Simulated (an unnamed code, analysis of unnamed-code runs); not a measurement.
**monolayer ReS2 with I_S-As_Re**

Question: what does I_S-As_Re cost in monolayer ReS2, which spin state does it take, and where do its states lie against the vacuum level? Model: a cell of 48 host atoms with 1 S and 1 Re taken out and 1 I and 1 As put in, with vacuum above and below.

Calculated with the unnamed code; plane-wave PAW DFT, PBE, LDA and PBEsol; supercells relaxed in a periodic cell with vacuum, the primitive cell and the final single points with the Coulomb interaction cut along the normal.

## (1) Starting point

The cell holds 48 atoms: 15 Re, 31 S, 1 As and 1 I. Its edges and angles: a = 13.021 Å, b = 12.811 Å, c = 34.000 Å, α = 90.0°, β = 90.0°, γ = 118.8°. It derives from ReS2 (ReS2 monolayer (from P-1)), repeated 2×2×1. Vacuum lies along c. Nearest the centre at fractional (0.632, 0.685, 0.475): As40 at 1.18 Å, I46 at 1.18 Å, Re15 at 2.25 Å, Re37 at 2.31 Å, S41 at 2.59 Å, S42 at 2.62 Å, S44 at 2.96 Å, S47 at 2.97 Å.

Coordinates:

```xyz
48
Lattice="13.0210 0.0068 0.0000 -6.1859 11.2190 0.0000 0.0000 0.0000 34.0000" Properties=species:S:1:pos:R:3
Re    0.0020   -0.0021   16.9446
Re   -0.2663    4.9214   17.0554
Re    5.0224    2.3971   16.9860
Re    1.2238    2.5257   17.0140
S     3.0652    1.4318   15.8165
S     1.5978    4.4454   15.6463
S     4.6485    0.4773   18.3537
S     1.5215    0.6820   18.5699
S     3.1810    3.4909   18.1835
S    -0.0673    1.6443   15.2507
S    -0.1969    3.2751   18.7493
S    -1.7857    4.2373   15.4301
Re   -3.0909    5.6074   16.9446
Re   -3.3593   10.5309   17.0554
Re    1.9294    8.0066   16.9860
Re   -1.8691    8.1352   17.0140
S    -0.0277    7.0413   15.8165
S    -1.4952   10.0549   15.6463
S     1.5555    6.0868   18.3537
S    -1.5715    6.2915   18.5699
S     0.0881    9.1004   18.1835
S    -3.1603    7.2538   15.2507
S    -3.2899    8.8846   18.7493
S    -4.8787    9.8468   15.4301
Re    6.5125    0.0013   16.9446
Re    6.2442    4.9248   17.0554
Re   11.5329    2.4005   16.9860
Re    7.7344    2.5291   17.0140
S     9.5757    1.4352   15.8165
S     8.1083    4.4488   15.6463
S    11.1590    0.4807   18.3537
S     8.0320    0.6854   18.5699
S     9.6915    3.4944   18.1835
S     6.4432    1.6477   15.2507
S     6.3136    3.2785   18.7493
S     4.7248    4.2408   15.4301
Re    3.4196    5.6108   16.9446
Re    3.1513   10.5343   17.0554
Re    8.4399    8.0100   16.9860
As    4.6414    8.1386   17.0140
S     6.4828    7.0447   15.8165
S     5.0153   10.0583   15.6463
S     8.0660    6.0902   18.3537
S     4.9390    6.2949   18.5699
S     6.5986    9.1039   18.1835
I     3.3502    7.2572   15.2507
S     3.2206    8.8880   18.7493
S     1.6318    9.8503   15.4301
```

The cell's shortest repeat is 12.8 Å.

## (2) The perfect sheet

One layer is cut from the bulk crystal and relaxed, atoms and in-plane cell, with the Coulomb interaction cut along the normal so that the layer doesn't feel its images.

The input, cell/input.yaml:

```yaml
crystal:
  lattice:
    - [6.503301, 0.0, 0.0]
    - [-3.092483, 5.602696, 0.0]
    - [0.0, 0.0, 27.474152]
  atoms:
    - { symbol: Re, position: [0.0, 0.0, 0.4982485] }
    - { symbol: Re, position: [0.375957, 0.8767373, 0.5017269] }
    - { symbol: Re, position: [0.9747535, 0.4268633, 0.4995333] }
    - { symbol: Re, position: [0.4012023, 0.4498683, 0.5004403] }
    - { symbol: S, position: [0.5923179, 0.2553675, 0.456875] }
    - { symbol: S, position: [0.6208285, 0.7909729, 0.4508607] }
    - { symbol: S, position: [0.7550641, 0.0857218, 0.5491285] }
    - { symbol: S, position: [0.291657, 0.120858, 0.5566889] }
    - { symbol: S, position: [0.7836173, 0.6213516, 0.5431039] }
    - { symbol: S, position: [0.1274601, 0.2916393, 0.4367742] }
    - { symbol: S, position: [0.2484437, 0.5851185, 0.5632258] }
    - { symbol: S, position: [0.0842409, 0.7559072, 0.4433164] }
  periodic: [true, true, false]
basis:
  ecutwfc: 420
  xc_grid: 2
hamiltonian:
  xc: pbe
kpoints:
  mp_grid: { grid: [6, 6, 1] }
scf:
  occupations: { method: fermi_dirac, width: 0.02 }
  max_iter: 80
relax:
  f_tol: 0.005
  max_steps: 60
  cell: {}
output:
  forces: true
checkpoint:
  write: "../cell.run"
  compress: false
  write_wavefunctions: false
  write_every: 100000
```

Command:

```
$ dft run input.yaml --threads 4 --pin off --max-ram 9420MiB --backend cpu --events-out ev --progress --plain --runs-dir out
```

Numbers of over 12 decimals in the logs are rounded to 6 here.

What it wrote:

```text
[... repeated set-up lines and file paths are left out, and long positions are rounded to six places ...]
Warning: crystal.periodic: the lattice vector that does not repeat stood 0.000° off the slab's normal, 27.474 Å along it as the deck builds it. [...]
crystal.periodic: the lattice vector that does not repeat stood 0.000° off the slab's normal, 27.474 Å along it as the deck builds it. [...]
Engine: dft, aarch64-unknown-linux-gnu
Pseudopotentials: kind: paw
Pseudopotential: Re, paw, valence charge 15, recommended cutoff 420 eV (normal), Re.paw
Pseudopotential: S, paw, valence charge 6, recommended cutoff 420 eV (normal), S.paw
Functional definition: PBE
  parameter kappa = 0.804
  parameter beta = 0.066725
  exchange = pbe_x(kappa = kappa, mu = beta*pi^2/3)
  correlation = pbe_c(beta = beta)
Crystal: 12 atoms, lattice volume = 1120.346 Å³
Basis set: ecut = 420 eV, 21871 PW (Γ), exchange–correlation on 90×90×432 points (8 copies of the dense FFT grid, shifted against one another)
Bands: 66, of which v1, the nominal top of the filled ones, is band 54 counted from 1 (53 counted from 0)
Symmetry: 1 space group operations
Space group: P1 (ITA 1), of the structure as read, at distance tolerance 1.0e-4 Å
k-points: 20 of 36 (time reversal used)
Non-local potential: Re, projectors of the file, l = 0: 3, l = 1: 2, l = 2: 2, l = 3: 1
Non-local potential: S, projectors of the file, l = 0: 2, l = 1: 2, l = 2: 2
PAW form: soft (Blöchl's): semilocal exchange-correlation on the pseudo side does not see the compensation charge
PAW one-centre angular grid: Re, 590 points (default); XC on 64 Gauss nodes
PAW one-centre angular grid: S, 110 points (default); XC on 64 Gauss nodes
Initial density: superposition of atomic densities (neutral atoms: chi_scale 0, normalization atom), corrected by the library's trained network
Initial wavefunctions: pseudopotential atomic-orbital guess
Functional: x = pbe(κ = 0.804, μ = 0.219515), c = pbe(β = 0.066725)
SCF iter   1: F=—  HF=-50695.749818 eV  |F-HF|=—  |Δ(HF+E_count)|=         —  Δρ=3.01e-3  dr2=6.68e-2  ethr=1.77e-3  ⟨swp⟩=14.2  Hψ=9262  notcnv=0  defer=1
preconditioner: auto → Resta (q_TF=auto, 1.847 Å⁻¹)  ε∞=2.4  [insulator: Δε(μ)=1.443 eV  Ē_g=8.038 eV  σ=0.020 eV  W_gap=1.00  n_scr=108 (ndim 8)  ℏωp=9.7 eV  f_vac=0.776  D(μ)=0.00/eV (n_scr^D=0)  ε∞_Penn≈2.4  vacuum switching on, ρ_ref=4.7e-3 e/Å³]
SCF iter   2: F=—  HF=-50695.769033 eV  |F-HF|=—  |Δ(HF+E_count)|=   1.92e-2  Δρ=1.96e-3  dr2=5.75e-2  ethr=6.19e-5  ⟨swp⟩=4.7  Hψ=3639  notcnv=0  defer=71
SCF iter   3: F=—  HF=-50695.770615 eV  |F-HF|=—  |Δ(HF+E_count)|=   1.58e-3  Δρ=1.43e-3  dr2=2.99e-2  ethr=5.32e-5  ⟨swp⟩=3.2  Hψ=2292  notcnv=0  defer=71
[...]
basis re-selected at this cell: Δ(F+E_penalty+E_count) = -1.838e-4 eV, ΔP = -0.000 N/m vs the last step (what re-selecting the basis moved, of the pressure what is left beyond the Pulay correction that the steps carried, after the strain that the cell walked [...]
SCF converged after 7 iterations
Free energy (F): -50695.784494 eV
Harris-Foulkes:  -50695.784494 eV  (|F-HF|=2.14e-7)
Internal energy: -50695.784494 eV  (E = F + TS)
E sigma→0 (E₀):  -50695.784494 eV
Fermi energy:    -5.088721 eV
--- Per-component energies (eV) ---
  E_band       = -2669.216671
  E_kinetic    = 3017.343993
  E_local      = -191042.667363  (includes V_loc(G=0)·N_el)
  E_nonlocal   = 423.522726
  E_hartree    = 93728.962721
  E_xc         = -2391.018632
  E_vxc        = -1913.759308  (∫ρ·V_xc dr)
  E_paw        = -39437.750720  (= ΣΔE_a)
  E_vpaw       = -611.582905  (= ΣTr[D̂ρ^β])
  E_aug_tail   = -0.000280  (compensation charges beyond the density's cutoff)
  E_ewald      = 85005.823062
  E_smearing   = -0.000000  (= −TS)
  E_closure    = 0.000000  (closes the sum)
  Σ components = -50695.784494   (vs F -50695.784494, Δ=0.00e0)
--- Forces (eV/Å), atoms counted from 1 ---
  atom   1  Re     0.00062719     0.00006793    -0.00010491
  atom   2  Re    -0.00063418    -0.00006684     0.00014737
  atom   3  Re    -0.00038138     0.00052426    -0.00050703
  atom   4  Re     0.00042146    -0.00051300     0.00054995
  atom   5  S      0.00027975    -0.00006934     0.00048414
  atom   6  S      0.00013275     0.00011878     0.00084063
  atom   7  S     -0.00013261    -0.00013847    -0.00085905
  atom   8  S      0.00016726     0.00046836     0.00029372
  atom   9  S     -0.00031207     0.00007032    -0.00050954
  atom  10  S     -0.00037695     0.00012087     0.00002708
  atom  11  S      0.00037629    -0.00012240    -0.00004123
  atom  12  S     -0.00016787    -0.00046138    -0.00031989
  max |Σ_I F_I| component: 1.22e-6 eV/Å
--- 2D stress c σ (N/m, compression-positive) ---
       -0.002224      -0.000928      -0.000000
       -0.000928      -0.000067      -0.000000
       -0.000000      -0.000000       0.000000
  P = ½ c Tr σ = -0.0011 N/m
--- Relaxed structure (5 steps of the walk, 5 accepted, 1 SCFs on fresh bases) ---
  F+E_penalty+E_count = -50695.78449386 eV   max|allowed force component| = 8.591e-4 eV/Å   (the final SCF, on the basis selected at the relaxed cell)
  cell:  # Å, volume = 1123.2751 Å³
    - [6.510511, 0.00341775, 0]
    - [-3.092967, 5.609501, 0]
    - [0, 0, 30.748301]
  atoms:
    - { symbol: Re, position: [0.000137, -0.000371, 0.444953] }
    - { symbol: Re, position: [0.375787, 0.877105, 0.448554] }
    - { symbol: Re, position: [0.974160, 0.426733, 0.446298] }
    - { symbol: Re, position: [0.401764, 0.450001, 0.447208] }
    - { symbol: S, position: [0.591903, 0.254885, 0.408263] }
    - { symbol: S, position: [0.621720, 0.792102, 0.402726] }
    - { symbol: S, position: [0.754204, 0.084633, 0.490780] }
    - { symbol: S, position: [0.291368, 0.121400, 0.497810] }
    - { symbol: S, position: [0.784021, 0.621849, 0.485243] }
    - { symbol: S, position: [0.128872, 0.293041, 0.389861] }
    - { symbol: S, position: [0.247051, 0.583693, 0.503645] }
    - { symbol: S, position: [0.084555, 0.755334, 0.395696] }
```

It took 3 min on 4 threads of Arm Neoverse V2, shared host; peak memory 2.4 GiB.

The in-plane vectors went from 6.503 and 6.400 Å, as in the bulk, to 6.511 and 6.406 Å; the layer is 3.50 Å thick between its outer atoms.

## (3) Does the sheet stay flat and symmetric?

The defect-free supercell is relaxed from atoms displaced by 0.08 Å at random. A buckling or a charge-density wave of the sheet itself would otherwise be counted to the defect.

The input, pristine.relax/input.yaml:

```yaml
crystal:
  lattice:
    - [13.0210222512, 0.0068355017, 0.0]
    - [-6.1859342996, 11.2190024222, 0.0]
    - [0.0, 0.0, 15.0]
  atoms:
    - { symbol: Re, position: [6.83451e-05, -0.0001855903, 0.4963092777] }
    - { symbol: Re, position: [0.1878935095, 0.4385527229, 0.503690694] }
    - { symbol: Re, position: [0.4870798036, 0.213366466, 0.4990681136] }
    - { symbol: Re, position: [0.2008819414, 0.2250006315, 0.500931857] }
[... 38 atom lines left out ...]
    - { symbol: S, position: [0.8771021073, 0.5423164103, 0.5902498141] }
    - { symbol: S, position: [0.6456842086, 0.5606999276, 0.6046616081] }
    - { symbol: S, position: [0.8920105918, 0.8109246292, 0.5789009333] }
    - { symbol: S, position: [0.5644360939, 0.6465206603, 0.3833770041] }
    - { symbol: S, position: [0.623525739, 0.7918464718, 0.6166229959] }
    - { symbol: S, position: [0.5422775547, 0.8776671403, 0.3953384768] }
basis:
  ecutwfc: 420
  xc_grid: 2
hamiltonian:
  xc: pbe
kpoints:
  mp_grid: { grid: [1, 1, 1] }
scf:
  occupations: { method: fermi_dirac, width: 0.01 }
  max_iter: 80
output:
  forces: true
relax:
  f_tol: 0.015
  max_steps: 100
  random_displacement: { amplitude: 0.08, seed: 5526 }
```

What it wrote:

```text
[...]
Crystal: 48 atoms, lattice volume = 2191.877 Å³
Basis set: ecut = 420 eV, 42781 PW (Γ), exchange–correlation on 180×180×216 points (8 copies of the dense FFT grid, shifted against one another)
Bands: 264, of which v1, the nominal top of the filled ones, is band 216 counted from 1 (215 counted from 0)
Symmetry: 1 space group operations
k-points: 1
[...]
SCF iter   1: F=—  HF=-202779.907070 eV  |F-HF|=—  |Δ(HF+E_count)|=         —  Δρ=4.86e-3  dr2=4.47e-1  ethr=1.77e-3  ⟨swp⟩=8.0  Hψ=1110  notcnv=0  defer=29
[...]
SCF iter  11: F=-202779.940614 eV  HF=-202779.940615 eV  |F-HF|=1.05e-6  |Δ(HF+E_count)|=   9.69e-7  Δρ=5.85e-6  dr2=1.71e-6  ethr=1.30e-9  ⟨swp⟩=3.0  Hψ=759  notcnv=0
SCF 1 converged in 11 iterations: F = -202779.940614 eV  dr2 = 1.71e-6
[...]
- { symbol: S, position: [0.377450, 0.042467, 0.590648] }
    - { symbol: S, position: [0.145731, 0.060380, 0.604931] }
    - { symbol: S, position: [0.392056, 0.310870, 0.578871] }
    - { symbol: S, position: [0.064502, 0.146304, 0.383182] }
    - { symbol: S, position: [0.123841, 0.292274, 0.616861] }
    - { symbol: S, position: [0.042612, 0.378197, 0.395113] }
    - { symbol: Re, position: [7.153939101942064e-5, 0.499709, 0.496414] }
    - { symbol: Re, position: [0.188274, 0.938879, 0.503627] }
    - { symbol: Re, position: [0.487498, 0.713733, 0.499060] }
    - { symbol: Re, position: [0.200850, 0.724857, 0.501003] }
[...]
- { symbol: Re, position: [0.500066, 0.499703, 0.496414] }
    - { symbol: Re, position: [0.688278, 0.938880, 0.503620] }
    - { symbol: Re, position: [0.987496, 0.713729, 0.499033] }
    - { symbol: Re, position: [0.700843, 0.724851, 0.500973] }
[...]
- { symbol: S, position: [0.892047, 0.810862, 0.578841] }
    - { symbol: S, position: [0.564464, 0.646288, 0.383180] }
    - { symbol: S, position: [0.623877, 0.792296, 0.616852] }
    - { symbol: S, position: [0.542581, 0.878186, 0.395114] }
[key lines of the parts left out:]
SCF converged after 6 iterations
Free energy (F): -202782.590660 eV
Fermi energy:    1.411289 eV
```

It took 49 s on 4 threads; peak memory 2.1 GiB.

At the zone centre alone the symmetric supercell lies within 12 meV an atom of the primitive cell's dense mesh.

It ends 0.006 eV below the symmetric cell, so the symmetric sheet is kept as the host.

## (4) Band edges against the vacuum level

With the interaction cut along the normal, the potential far from the sheet is the zero of energy, so band edges and defect states of different cells share one scale, as long as a cell has no dipole along the normal.

The input, host/input.yaml:

```yaml
crystal:
  lattice:
    - [6.5105111256, 0.0034177509, 0.0]
    - [-3.0929671498, 5.6095012111, 0.0]
    - [0.0, 0.0, 34.0]
  atoms:
    - { symbol: Re, position: [0.0001366902, -0.0003711805, 0.4983717402] }
    - { symbol: Re, position: [0.3757870189, 0.8771054458, 0.5016282474] }
    - { symbol: Re, position: [0.9741596073, 0.426732932, 0.4995888736] }
    - { symbol: Re, position: [0.4017638828, 0.450001263, 0.5004111134] }
    - { symbol: S, position: [0.591902785, 0.2548850052, 0.4651908443] }
    - { symbol: S, position: [0.6217197252, 0.7921017554, 0.4601839704] }
    - { symbol: S, position: [0.7542042147, 0.0846328207, 0.5398160945] }
    - { symbol: S, position: [0.2913684172, 0.1213998551, 0.5461742389] }
    - { symbol: S, position: [0.7840211836, 0.6218492585, 0.5348092353] }
    - { symbol: S, position: [0.1288721878, 0.2930413207, 0.4485486783] }
    - { symbol: S, position: [0.2470514781, 0.5836929436, 0.5514513217] }
    - { symbol: S, position: [0.0845551094, 0.7553342806, 0.4538257986] }
  periodic: [true, true, false]
basis:
  ecutwfc: 420
  xc_grid: 2
hamiltonian:
  xc: pbe
kpoints:
  mp_grid: { grid: [2, 2, 1] }
  band_path: { path: [VBM, CBM], npoints: 1 }
scf:
  occupations: { method: fixed }
  max_iter: 80
output:
  forces: true
  eigenvalues: true
  write_potential: true
  volumetric_format: npy
```

What it wrote:

```text
[...]
Warning: the atoms were moved onto the symmetric positions of the space group found under crystal.symmetry.tolerance 1.0e-5 (fractional; [...]
[...]
Crystal: 12 atoms, lattice volume = 1242.064 Å³
Basis set: ecut = 420 eV, 24197 PW (Γ), exchange–correlation on 90×90×480 points (8 copies of the dense FFT grid, shifted against one another)
Bands: 66, of which v1, the nominal top of the filled ones, is band 54 counted from 1 (53 counted from 0)
Symmetry: 2 space group operations
[...]
k-points: 4
[...]
SCF iter   1: F=—  HF=-50695.625401 eV  |F-HF|=—  |Δ(HF+E_count)|=         —  Δρ=2.99e-3  dr2=8.70e-2  ethr=1.77e-3  ⟨swp⟩=7.8  Hψ=1474  notcnv=0  defer=36
[...]
SCF iter   9: F=-50695.646224 eV  HF=-50695.646224 eV  |F-HF|=4.88e-8  |Δ(HF+E_count)|=   3.77e-7  Δρ=1.86e-6  dr2=7.89e-8  ethr=9.26e-11  ⟨swp⟩=33.8  Hψ=3518  notcnv=0
SCF 1 converged in 9 iterations: F = -50695.646224 eV  dr2 = 7.89e-8
[...]
NSCF: frozen V_eff on 20 k-points
[...]
WARN: The input density's exchange-correlation potential varies sharply where the density is thin. Do not read a vacuum level from v_tot or v_xc, or from such a field of the output density. [...]
SCF converged after 9 iterations
Free energy (F): -50695.646224 eV
[...]
Internal energy: -50695.646224 eV  (E = F + TS)
E sigma→0 (E₀):  -50695.646224 eV
Fermi energy:    -5.817194 eV
[...]
--- Forces (eV/Å), atoms counted from 1 ---
  atom   1  Re    -0.01253230    -0.05263073     0.01548152
  atom   2  Re     0.01253230     0.05263073    -0.01548152
  atom   3  Re     0.02006789     0.05929049    -0.01626159
  atom   4  Re    -0.02006789    -0.05929049     0.01626159
  atom   5  S      0.00394529     0.00165618     0.00012759
  atom   6  S     -0.00459316     0.02776773    -0.06892176
  atom   7  S      0.00459316    -0.02776773     0.06892176
  atom   8  S      0.02782903    -0.03972066     0.05244820
  atom   9  S     -0.00394529    -0.00165618    -0.00012759
  atom  10  S      0.00640581    -0.02199157    -0.07688410
  atom  11  S     -0.00640581     0.02199157     0.07688410
  atom  12  S     -0.02782903     0.03972066    -0.05244820
  max |Σ_I F_I| component: 0.00e0 eV/Å
--- Band table (eV) ---
[...]
[... further k-points left out ...]
```

The job ended after 62 s (4 threads; peak memory 2.3 GiB; 4 min of CPU time).

The column dr2 measures how far the density is from self-consistency, as an energy; F and HF (Harris–Foulkes) agree once it is small.

The band edges were searched for over the zone, on the density of this mesh. The valence top lies 5.81 eV and the conduction bottom 4.39 eV below the vacuum level: a gap of 1.42 eV.

(Continued in part 2 of 3.)

[Logs are printed without paths, hosts, clocks, repeated set-up lines and the standing remarks that a program may print on its own settings, such as how far it seeks lower states.]

[Hosts, paths, dates, database ids (printed as entryN), source tags and the programs' standing remarks are cut or masked in the printed files.]

[Maps of the electrostatic potential energy from the unnamed code leave out the sawtooth potential of an applied field or a dipole correction, so their vacuum need not be flat.]
